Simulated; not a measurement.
**Magnetic starts on NiBi**

Several magnetic starts are tried on NiBi.

Calculated with an electronic-structure code; PBE with U = 5.4 eV on Ni d, ortho-atomic projectors; plane waves, U on orthogonalised atomic orbitals unless named otherwise, collinear spin, no spin–orbit coupling.

This is a report of a sequence of runs, with most program output left out.

The database entry behind the starting cell lists a pressure of 36.8 GPa, so it need not match the best structure at ambient conditions.

**1. Set-up**

Symmetry: Cmcm, No. 63, orthorhombic system. The conventional cell has a = 3.387 Å, b = 9.408 Å, c = 3.759 Å, α = 90.00°, β = 90.00°, γ = 90.00°. Nearest to Ni lie 2 Ni at 2.39 Å and 7 Bi at 2.60 to 2.68 Å. Nearest to Bi lie 7 Ni at 2.60 to 2.68 Å. Farther neighbours are not listed.

**2. Which atoms carry moments**

One run in the crystal's own cell, under PBE with U = 5.4 eV on Ni d, ortho-atomic projectors, shows which elements keep a moment. Transition or f elements with 0.3 μB or more enter the spin model; moments induced on other atoms do not.

The input, input.yaml:

```yaml
crystal:
  lattice:
    - [1.69365, -4.70395, 0.0]
    - [1.69365, 4.70395, 0.0]
    - [0.0, 0.0, 3.7587]
  atoms:
    - { symbol: Ni, position: [0.5788, 0.4212, 0.25], spin: 1.0 }
    - { symbol: Ni, position: [0.4212, 0.5788, 0.75], spin: 1.0 }
    - { symbol: Bi, position: [0.8586, 0.1414, 0.25] }
    - { symbol: Bi, position: [0.1414, 0.8586, 0.75] }
magnetization:
  spin_polarized: true
kpoints:
  mp_grid: { grid: [12, 12, 10] }
hamiltonian:
  xc: pbe
  hubbard:
    sites: [{ species: Ni, l: d, u_eff: 5.4 }]
    projectors: ortho-atomic
scf:
  occupations: { method: fermi_dirac, width: 0.1 }
output:
  eigenvalues: true
```

Launch:

```console
$ dft run input.yaml --threads 4 --pin off --max-ram 8192MiB --backend cpu --events-out ev --progress --plain --runs-dir out
```

Wall time 1.8 min (4 threads of Arm Neoverse V1, shared host); peak memory 2.9 GiB; 6.4 min of CPU time.

No atom keeps a moment above 0.05 μB.

The run ends non-magnetic; no element reaches 0.3 μB.

**3. Parallel+ start**

The parallel start is run again with a narrower occupation width, which is kinder to small moments.

input.yaml: that of step 2 with these lines changed.

```diff
@@ -20,3 +20,3 @@
 scf:
-  occupations: { method: fermi_dirac, width: 0.1 }
+  occupations: { method: fermi_dirac, width: 0.08 }
 output:
```

The job ended after 95 s (4 threads; peak memory 2.8 GiB).

No atom keeps a moment above 0.05 μB.

The run ends non-magnetic.

**4. Compensated +− start**

Some crystals lose a parallel moment but keep an opposed one, so this pattern is tried.

input.yaml, the sections that differ from step 3:

```yaml
crystal:
  lattice:
    - [1.69365, -4.70395, 0.0]
    - [1.69365, 4.70395, 0.0]
    - [0.0, 0.0, 3.7587]
  atoms:
    - { symbol: Ni, position: [0.5788, 0.4212, 0.25], spin: 1.0 }
    - { symbol: Ni, position: [0.4212, 0.5788, 0.75], spin: -1.0 }
    - { symbol: Bi, position: [0.8586, 0.1414, 0.25] }
    - { symbol: Bi, position: [0.1414, 0.8586, 0.75] }
output:
  eigenvalues: true
  write_density: true
  write_potential: true
  elf: true
  volumetric_format: npy
# magnetization, kpoints, hamiltonian, scf: as in step 3
```

It took 4.7 min on 4 threads; peak memory 2.9 GiB.

No atom keeps a moment above 0.05 μB.

The run ends non-magnetic.

**5. Compensated q=(1/2,1/2,1/2) +−+− start**

input.yaml, the sections that differ from step 4:

```yaml
crystal:
  lattice:
    - [3.3873, -9.4079, 0.0]
    - [3.3873, 0.0, 0.0]
    - [1.69365, -4.70395, 3.7587]
  atoms:
    - { symbol: Ni, position: [0.9538, 0.4212, 0.25], spin: 1.0 }
    - { symbol: Ni, position: [0.4538, 0.4212, 0.25], spin: -1.0 }
    - { symbol: Ni, position: [0.5462, 0.5788, 0.75], spin: 1.0 }
    - { symbol: Ni, position: [0.0462, 0.5788, 0.75], spin: -1.0 }
    - { symbol: Bi, position: [0.2336, 0.1414, 0.25] }
    - { symbol: Bi, position: [0.7336, 0.1414, 0.25] }
    - { symbol: Bi, position: [0.2664, 0.8586, 0.75] }
    - { symbol: Bi, position: [0.7664, 0.8586, 0.75] }
kpoints:
  mp_grid: { grid: [7, 14, 14] }
output:
  eigenvalues: true
# magnetization, hamiltonian, scf: as in step 4
```

The job ended after 7.7 min (4 threads; peak memory 6.3 GiB; 31 min of CPU time).

No atom keeps a moment above 0.05 μB.

The run ends non-magnetic.

**6. Summary of results**

```
start “parallel ++”                      : non-magnetic
start “compensated +−”                   : non-magnetic
start “compensated q=(1/2,1/2,1/2) +−+−” : non-magnetic
```

What this shows: NiBi keeps no moment at this level from any start that finished.

[Logs and program files are shortened in this print: banners, set-up blocks, solver, clock and traceback lines can be left out without a mark of their own.]

[Logs are printed without paths, hosts, clocks, repeated set-up lines and the standing remarks that a program may print on its own settings, such as how far it seeks lower states.]

[Hosts, paths, dates, database ids (printed as entryN), source tags and the programs' standing remarks are cut or masked in the printed files.]

[Where a cell is said to come from a database of computed structures, the database is the Materials Project.]
